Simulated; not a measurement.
# FeB: parallel and opposed starts

Aim: find out whether FeB carries moments, and which collinear order costs least.

Program: an electronic-structure code. Level of theory: PBEsol; plane-wave spin-polarised DFT, collinear, default PAW files, self-consistent single point. Results are calculated unless marked as measured.

Most raw output is cut from this account.

In doubt: warnings of the run leave room for a lower electronic state (steps 3, 4, 5), so energies may not be the lowest and differences between runs may mislead; couplings from runs with rigid moments are approximate, which bears on exchange couplings and what follows from them.

## (1) The structure

Symmetry: I4_1/amd, No. 141, tetragonal system. Conventional cell: a = 2.918 Å, b = 2.918 Å, c = 15.334 Å, α = 90.00°, β = 90.00°, γ = 90.00°. Fe has 7 B at 2.16 to 2.21 Å nearest. Nearest to B lie 2 B at 1.77 Å and 7 Fe at 2.16 to 2.21 Å. Farther neighbours are not listed.

Coordinates:

```cif
data_structure
_symmetry_space_group_name_H-M 'P 1'
_symmetry_Int_Tables_number 1
_cell_length_a 7.9395
_cell_length_b 7.9395
_cell_length_c 7.9395
_cell_angle_alpha 158.825
_cell_angle_beta 158.825
_cell_angle_gamma 30.121
_cell_volume 65.26
loop_
_atom_site_label
_atom_site_type_symbol
_atom_site_fract_x
_atom_site_fract_y
_atom_site_fract_z
_atom_site_occupancy
Fe1 Fe 0.80151 0.80151 0.00000 1
Fe2 Fe 0.55151 0.05151 0.50000 1
Fe3 Fe 0.94849 0.44849 0.50000 1
Fe4 Fe 0.19849 0.19849 0.00000 1
B5 B 0.34244 0.34244 0.00000 1
B6 B 0.09244 0.59244 0.50000 1
B7 B 0.40756 0.90756 0.50000 1
B8 B 0.65756 0.65756 0.00000 1
```

## (2) Start 1: ferro ++++

A self-consistent run from these starting moments shows which magnetic state they lead to.

All moments start parallel, the simplest order.

Contents of input.yaml:

```yaml
crystal:
  lattice:
    - [-1.4587591513, 1.4587591513, 7.6667706946]
    - [1.4587591513, -1.4587591513, 7.6667706946]
    - [1.4587591513, 1.4587591513, -7.6667706946]
  atoms:
    - { symbol: Fe, position: [0.80150532, 0.80150532, 0.0], spin: 2.8 }
    - { symbol: Fe, position: [0.55150532, 0.05150532, 0.5], spin: 2.8 }
    - { symbol: Fe, position: [0.94849468, 0.44849468, 0.5], spin: 2.8 }
    - { symbol: Fe, position: [0.19849468, 0.19849468, 0.0], spin: 2.8 }
    - { symbol: B, position: [0.34244086, 0.34244086, 0.0] }
    - { symbol: B, position: [0.09244085, 0.59244086, 0.5] }
    - { symbol: B, position: [0.40755914, 0.90755914, 0.5] }
    - { symbol: B, position: [0.65755914, 0.65755914, 0.0] }
magnetization:
  spin_polarized: true
kpoints:
  mp_grid: { grid: [16, 16, 16] }
hamiltonian:
  xc: pbesol
scf:
  occupations: { method: fermi_dirac, width: 0.15 }
checkpoint:
  write: ground.run
  compress: false
  write_wavefunctions: false
  write_every: 100000
```

On the command line:

```bash
> dft run input.yaml --threads 4 --pin off --max-ram 8192MiB --backend cpu --events-out ev --progress --plain --runs-dir out
```

Elapsed: 41 s, on 4 threads of Arm Neoverse V2, shared host; peak memory 1.8 GiB; 2.7 min of CPU time.

Site moment by atom:

```tsv
atom	site moment (μB)
Fe1	1.45
Fe2	1.45
Fe3	1.45
Fe4	1.45
B5	-0.03
B6	-0.03
B7	-0.03
B8	-0.03
```

The run ends ferromagnetic, with moments up to 1.45 μB.

## (3) Start 2: antiferro +−+−

Opposed moments come next; the k mesh has the same density, so that energies compare.

input.yaml, the sections that differ from step 2:

```yaml
crystal:
  lattice:
    - [-1.4587591513, 1.4587591513, 7.6667706946]
    - [1.4587591513, -1.4587591513, 7.6667706946]
    - [1.4587591513, 1.4587591513, -7.6667706946]
  atoms:
    - { symbol: Fe, position: [0.80150532, 0.80150532, 0.0], spin: 2.8 }
    - { symbol: Fe, position: [0.55150532, 0.05150532, 0.5], spin: -2.8 }
    - { symbol: Fe, position: [0.94849468, 0.44849468, 0.5], spin: 2.8 }
    - { symbol: Fe, position: [0.19849468, 0.19849468, 0.0], spin: -2.8 }
    - { symbol: B, position: [0.34244086, 0.34244086, 0.0] }
    - { symbol: B, position: [0.09244085, 0.59244086, 0.5] }
    - { symbol: B, position: [0.40755914, 0.90755914, 0.5] }
    - { symbol: B, position: [0.65755914, 0.65755914, 0.0] }
output:
  write_density: true
  write_potential: true
  elf: true
  volumetric_format: npy
# magnetization, kpoints, hamiltonian, scf, checkpoint: as in step 2
```

It took 2.8 min on 4 threads; peak memory 3.8 GiB; 11 min of CPU time.

Site moment by atom:

```tsv
atom	site moment (μB)
Fe1	1.16
Fe2	-1.16
Fe3	1.16
Fe4	-1.16
B5	-0.01
B6	0.01
B7	-0.01
B8	0.01
```

The run ends antiferromagnetic, with moments up to 1.16 μB, 41.3 meV an atom above the first run in free energy.

Spin density in the ac plane of the conventional cell at fractional y = 0.000, with atoms of Fe and B within 0.2 Å of it.

Ten even steps from '0' (-2.3 e/Å³) to '9' (2.3 e/Å³), each cell a mean:
```
44555677765554
44555688765554
44445555555444
55555444445555
98755544455679
66555544455556
44444444444444
44444444444444
44444444444444
44444444444444
44443210124444
44444433344444
44444444444444
44444444444444
44444444444444
44444444444444
44444444444444
44444444444444
23344444444432
02344444444431
44444444444444
44444444444444
44444444444444
44445555555444
```
Columns run along a (2.9 Å), rows up along c (15.3 Å), edges of the conventional cell, whose origin can differ from the input's. Atoms in or near the plane, at fractional coordinates: Fe at (0.00, 0.80), Fe at (0.50, 0.55), Fe at (0.50, 0.95), Fe at (0.00, 0.20), B at (0.00, 0.34), B at (0.50, 0.09), B at (0.50, 0.41), B at (0.00, 0.66).

Valence density in the ac plane of the conventional cell at fractional y = 0.000, with atoms of Fe and B within 0.2 Å of it. It is the smooth field of the valence electrons, not physical close to the nuclei.

Ten steps, logarithmic in the rise over the least value, from '0' (0 e/Å³) to '9' (27 e/Å³), each cell a mean:
```
00024688864100
00125799874200
00001233321000
54321000001245
99752000012589
76531000001356
11100000000111
12211000001121
11211000011121
11112455532111
00125899975210
00013567653100
00001111110000
00111211221100
11222211222221
11222111112221
22111000001112
21100000000112
88641000002468
98742100012579
33211111111123
00011211121100
00011122211100
00001122110000
```
Columns run along a (2.9 Å), rows up along c (15.3 Å), edges of the conventional cell, whose origin can differ from the input's. Atoms in or near the plane, at fractional coordinates: Fe at (0.00, 0.80), Fe at (0.50, 0.55), Fe at (0.50, 0.95), Fe at (0.00, 0.20), B at (0.00, 0.34), B at (0.50, 0.09), B at (0.50, 0.41), B at (0.00, 0.66).

ELF in the ac plane of the conventional cell at fractional y = 0.000, with atoms of Fe and B within 0.2 Å of it. It is the smooth field of the valence electrons, not physical close to the nuclei.

Values, 24 rows by 14 columns, each cell a mean:
```
0.26 0.23 0.17 0.18 0.30 0.45 0.57 0.62 0.55 0.43 0.26 0.17 0.18 0.24
0.28 0.24 0.18 0.20 0.34 0.52 0.66 0.71 0.64 0.49 0.30 0.18 0.19 0.25
0.25 0.25 0.23 0.21 0.20 0.22 0.24 0.25 0.24 0.21 0.20 0.22 0.24 0.25
0.35 0.31 0.25 0.20 0.20 0.23 0.27 0.28 0.26 0.22 0.19 0.20 0.26 0.32
0.79 0.70 0.54 0.33 0.18 0.17 0.24 0.28 0.23 0.16 0.21 0.38 0.57 0.73
0.49 0.43 0.32 0.22 0.17 0.20 0.25 0.27 0.24 0.19 0.18 0.24 0.34 0.45
0.46 0.45 0.45 0.42 0.38 0.33 0.28 0.26 0.29 0.34 0.39 0.43 0.45 0.45
0.28 0.35 0.50 0.59 0.55 0.43 0.32 0.28 0.34 0.45 0.57 0.58 0.47 0.33
0.14 0.23 0.40 0.54 0.50 0.38 0.28 0.25 0.30 0.41 0.52 0.52 0.36 0.20
0.44 0.44 0.40 0.32 0.27 0.28 0.33 0.34 0.32 0.28 0.28 0.34 0.41 0.44
0.26 0.22 0.16 0.20 0.38 0.58 0.72 0.78 0.70 0.55 0.33 0.18 0.17 0.23
0.25 0.23 0.19 0.18 0.25 0.35 0.45 0.48 0.43 0.33 0.22 0.17 0.19 0.23
0.24 0.26 0.31 0.37 0.41 0.44 0.45 0.46 0.45 0.44 0.41 0.36 0.30 0.26
0.30 0.35 0.44 0.56 0.58 0.46 0.33 0.29 0.35 0.49 0.59 0.53 0.42 0.33
0.43 0.51 0.63 0.71 0.65 0.44 0.23 0.16 0.26 0.49 0.69 0.70 0.61 0.48
0.08 0.18 0.43 0.65 0.67 0.59 0.49 0.45 0.50 0.61 0.68 0.61 0.38 0.15
0.43 0.48 0.56 0.57 0.49 0.38 0.29 0.26 0.30 0.40 0.52 0.58 0.54 0.46
0.36 0.35 0.33 0.31 0.30 0.28 0.26 0.25 0.26 0.28 0.30 0.32 0.33 0.36
0.63 0.56 0.43 0.26 0.16 0.17 0.22 0.24 0.21 0.16 0.18 0.30 0.45 0.58
0.72 0.64 0.49 0.30 0.19 0.20 0.27 0.30 0.26 0.19 0.21 0.34 0.52 0.66
0.26 0.25 0.26 0.33 0.42 0.46 0.45 0.44 0.45 0.46 0.40 0.31 0.26 0.25
0.28 0.33 0.45 0.55 0.51 0.31 0.13 0.08 0.16 0.35 0.54 0.54 0.42 0.31
0.28 0.32 0.42 0.55 0.60 0.55 0.46 0.44 0.48 0.57 0.60 0.52 0.40 0.31
0.27 0.28 0.30 0.32 0.32 0.34 0.36 0.36 0.35 0.33 0.32 0.31 0.29 0.27
```
Columns run along a (2.9 Å), rows up along c (15.3 Å), edges of the conventional cell, whose origin can differ from the input's. Atoms in or near the plane, at fractional coordinates: Fe at (0.00, 0.80), Fe at (0.50, 0.55), Fe at (0.50, 0.95), Fe at (0.00, 0.20), B at (0.00, 0.34), B at (0.50, 0.09), B at (0.50, 0.41), B at (0.00, 0.66).

## (4) Order 3, typed as antiferro +−−+

The density is converged from the given moments; the state reached depends on that start.

input.yaml, the sections that differ from step 3:

```yaml
crystal:
  lattice:
    - [-1.4587591513, 1.4587591513, 7.6667706946]
    - [1.4587591513, -1.4587591513, 7.6667706946]
    - [1.4587591513, 1.4587591513, -7.6667706946]
  atoms:
    - { symbol: Fe, position: [0.80150532, 0.80150532, 0.0], spin: 2.8 }
    - { symbol: Fe, position: [0.55150532, 0.05150532, 0.5], spin: -2.8 }
    - { symbol: Fe, position: [0.94849468, 0.44849468, 0.5], spin: -2.8 }
    - { symbol: Fe, position: [0.19849468, 0.19849468, 0.0], spin: 2.8 }
    - { symbol: B, position: [0.34244086, 0.34244086, 0.0] }
    - { symbol: B, position: [0.09244085, 0.59244086, 0.5] }
    - { symbol: B, position: [0.40755914, 0.90755914, 0.5] }
    - { symbol: B, position: [0.65755914, 0.65755914, 0.0] }
# magnetization, kpoints, hamiltonian, scf, checkpoint: as in step 3
# output: removed
```

Elapsed: 73 s, on 4 threads; peak memory 1.8 GiB.

Site moment by atom:

```tsv
atom	site moment (μB)
Fe1	1.44
Fe2	-1.44
Fe3	-1.44
Fe4	1.44
B5	-0.02
B6	0.02
B7	0.02
B8	-0.02
```

The run ends antiferromagnetic, with moments up to 1.44 μB, 8.08 meV an atom above the first run in free energy.

## (5) Order 4, typed as antiferro ++−−

input.yaml, the sections that differ from step 4:

```yaml
crystal:
  lattice:
    - [-1.4587591513, 1.4587591513, 7.6667706946]
    - [1.4587591513, -1.4587591513, 7.6667706946]
    - [1.4587591513, 1.4587591513, -7.6667706946]
  atoms:
    - { symbol: Fe, position: [0.80150532, 0.80150532, 0.0], spin: 2.8 }
    - { symbol: Fe, position: [0.55150532, 0.05150532, 0.5], spin: 2.8 }
    - { symbol: Fe, position: [0.94849468, 0.44849468, 0.5], spin: -2.8 }
    - { symbol: Fe, position: [0.19849468, 0.19849468, 0.0], spin: -2.8 }
    - { symbol: B, position: [0.34244086, 0.34244086, 0.0] }
    - { symbol: B, position: [0.09244085, 0.59244086, 0.5] }
    - { symbol: B, position: [0.40755914, 0.90755914, 0.5] }
    - { symbol: B, position: [0.65755914, 0.65755914, 0.0] }
# magnetization, kpoints, hamiltonian, scf, checkpoint: as in step 4
```

The job ended after 2.1 min (4 threads; peak memory 2.1 GiB).

The run ends antiferromagnetic, with moments up to 1.13 μB, 43.4 meV an atom above the first run in free energy.

## (6) Order 5, typed as antiferro q=(0,1/2,0) +−−++−+−

Wavevectors q are in fractions of the reciprocal vectors of the first cell as typed.

This order needs a doubled cell of 16 atoms.

Contents of input.yaml:

```yaml
crystal:
  lattice:
    - [-1.4587591513, 1.4587591513, 7.6667706946]
    - [2.9175183026, -2.9175183026, 15.3335413892]
    - [1.4587591513, 1.4587591513, -7.6667706946]
  atoms:
    - { symbol: Fe, position: [0.80150532, 0.40075266, 0.0], spin: 2.8 }
    - { symbol: Fe, position: [0.80150532, 0.90075266, 0.0], spin: -2.8 }
    - { symbol: Fe, position: [0.55150532, 0.02575266, 0.5], spin: -2.8 }
    - { symbol: Fe, position: [0.55150532, 0.52575266, 0.5], spin: 2.8 }
    - { symbol: Fe, position: [0.94849468, 0.22424734, 0.5], spin: 2.8 }
    - { symbol: Fe, position: [0.94849468, 0.72424734, 0.5], spin: -2.8 }
    - { symbol: Fe, position: [0.19849468, 0.09924734, 0.0], spin: 2.8 }
    - { symbol: Fe, position: [0.19849468, 0.59924734, 0.0], spin: -2.8 }
    - { symbol: B, position: [0.34244086, 0.17122043, 0.0] }
    - { symbol: B, position: [0.34244086, 0.67122043, 0.0] }
    - { symbol: B, position: [0.09244085, 0.29622043, 0.5] }
    - { symbol: B, position: [0.09244085, 0.79622043, 0.5] }
    - { symbol: B, position: [0.40755914, 0.45377957, 0.5] }
    - { symbol: B, position: [0.40755914, 0.95377957, 0.5] }
    - { symbol: B, position: [0.65755914, 0.32877957, 0.0] }
    - { symbol: B, position: [0.65755914, 0.82877957, 0.0] }
magnetization:
  spin_polarized: true
kpoints:
  mp_grid: { grid: [16, 8, 16] }
hamiltonian:
  xc: pbesol
scf:
  occupations: { method: fermi_dirac, width: 0.15 }
checkpoint:
  write: ground.run
  compress: false
  write_wavefunctions: false
  write_every: 100000
```

It took 5 min on 4 threads; peak memory 6.5 GiB.

Residual by cycle:

cycle, log10 residual and a bar from the least value:
```
        1        1.7 ##############################
        2        0.9 ###########################
        4       -0.7 #######################
        5       -1.2 #####################
        6       -1.0 ######################
        7       -2.0 ##################
        9       -3.6 #############
       10       -5.6 #######
       11       -5.1 #########
       12       -5.9 ######
       14       -7.5 #
       15       -7.9
```

The run was cut off at its time limit.

After 15 cycles the residual stands at 1.2e-8.

The program's message: “Error: SIGTERM received: cancelled by the caller after 15 completed SCF iterations”

## (7) Order 6, typed as antiferro q=(0,1/2,0) +−+−+−+−

This order needs a doubled cell of 16 atoms.

Edit input.yaml of step 6 so:

```diff
@@ -8,4 +8,4 @@
     - { symbol: Fe, position: [0.80150532, 0.90075266, 0.0], spin: -2.8 }
-    - { symbol: Fe, position: [0.55150532, 0.02575266, 0.5], spin: -2.8 }
-    - { symbol: Fe, position: [0.55150532, 0.52575266, 0.5], spin: 2.8 }
+    - { symbol: Fe, position: [0.55150532, 0.02575266, 0.5], spin: 2.8 }
+    - { symbol: Fe, position: [0.55150532, 0.52575266, 0.5], spin: -2.8 }
     - { symbol: Fe, position: [0.94849468, 0.22424734, 0.5], spin: 2.8 }
```

Elapsed: 5 min, on 4 threads; peak memory 6.2 GiB.

Residual by cycle:

cycle, log10 residual and a bar from the least value:
```
        1        1.7 ##############################
        2        0.9 #####################
        3       -0.3 ########
        4       -0.6 #####
        5       -1.0 
        6       -0.8 ###
```

The run was cut off at its time limit.

After 6 cycles the residual stands at 0.17.

## (8) Ranking

Lowest of the starts tried; no proof of the ground state. Ranking, by row:

```tsv
typed order	final state	order kept	energy over the lowest (meV an atom)	energy (meV a magnetic atom)	largest moment (μB)	net moment (μB a cell)	atoms
ferro ++++	ferromagnetic	yes	0	0	1.449	5.765	8
antiferro +--+	antiferromagnetic	yes	8.081	16.16	1.438	0	8
antiferro +-+-	antiferromagnetic	yes	41.32	82.63	1.156	0	8
antiferro ++--	antiferromagnetic	yes	43.41	86.83	1.127	0	8
```

## (9) Do the couplings give these energies?

Couplings from a run on the lowest state (rigid moments), the nearest shells, then any above a tenth of the largest J:

```tsv
pair	distance (Å)	mean J (meV)	range within the shell (meV)
Fe–Fe	2.60	8.57	0
Fe–Fe	2.68	6.54	0
Fe–Fe	2.92	9.51	3.9
Fe–Fe	3.96	-1.77	0
Fe–Fe	4.10	-1.05	0
Fe–Fe	4.13	0.179	0
Fe–Fe	4.88	0.323	0
Fe–Fe	4.92	-0.595	0
```

With E = −Σ J e·e over ordered pairs, summed pair by pair out to 7.13 Å, the orders cost (meV a magnetic atom):

```tsv
typed order	self-consistent	from the couplings
ferro ++++	0.0	0.0
antiferro +--+	16.2	17.3
antiferro +-+-	82.6	82.0
antiferro ++--	86.8	90.3
```

## (10) Outcome

```yaml
lowest_state_found: ferromagnetic (typed ferro ++++)
largest_site_moment_in_that_state: 1.45 μB
net_moment_a_cell_in_that_state: 5.77 μB
next_state: antiferromagnetic, 16.2 meV a magnetic atom higher
```

In words: Of the runs that finished, the ferromagnetic state from the start «ferro ++++» lies lowest, with moments up to 1.45 μB, 16 meV a magnetic atom below the next, an antiferromagnetic state. The couplings rank the orders as the self-consistent runs do; the largest miss is 3.46 meV, on an order at 86.8 meV. Not in the ranking, since the run did not finish: «antiferro q=(0,1/2,0) +−−++−+−» and «antiferro q=(0,1/2,0) +−+−+−+−».

What this leaves open: Only free energies at a smearing of 0.15 eV are compared; with states at the Fermi level the differences shift at zero width. Only 4 distinct end states were reached, which is no proof of the ground state: further patterns and wavevectors are not in the ranking. The cell is a computed entry of a database, at its computed volume; whether it is the phase that this substance takes at low temperature was not checked, so the results belong to this structure alone.

[Logs and program files are shortened in this print: banners, set-up blocks, solver, clock and traceback lines can be left out without a mark of their own.]

[Logs are printed without paths, hosts, clocks, repeated set-up lines and the standing remarks that a program may print on its own settings, such as how far it seeks lower states.]

[Hosts, paths, dates, database ids (printed as entryN), source tags and the programs' standing remarks are cut or masked in the printed files.]

[Where a cell is said to come from a database of computed structures, the database is the Materials Project.]
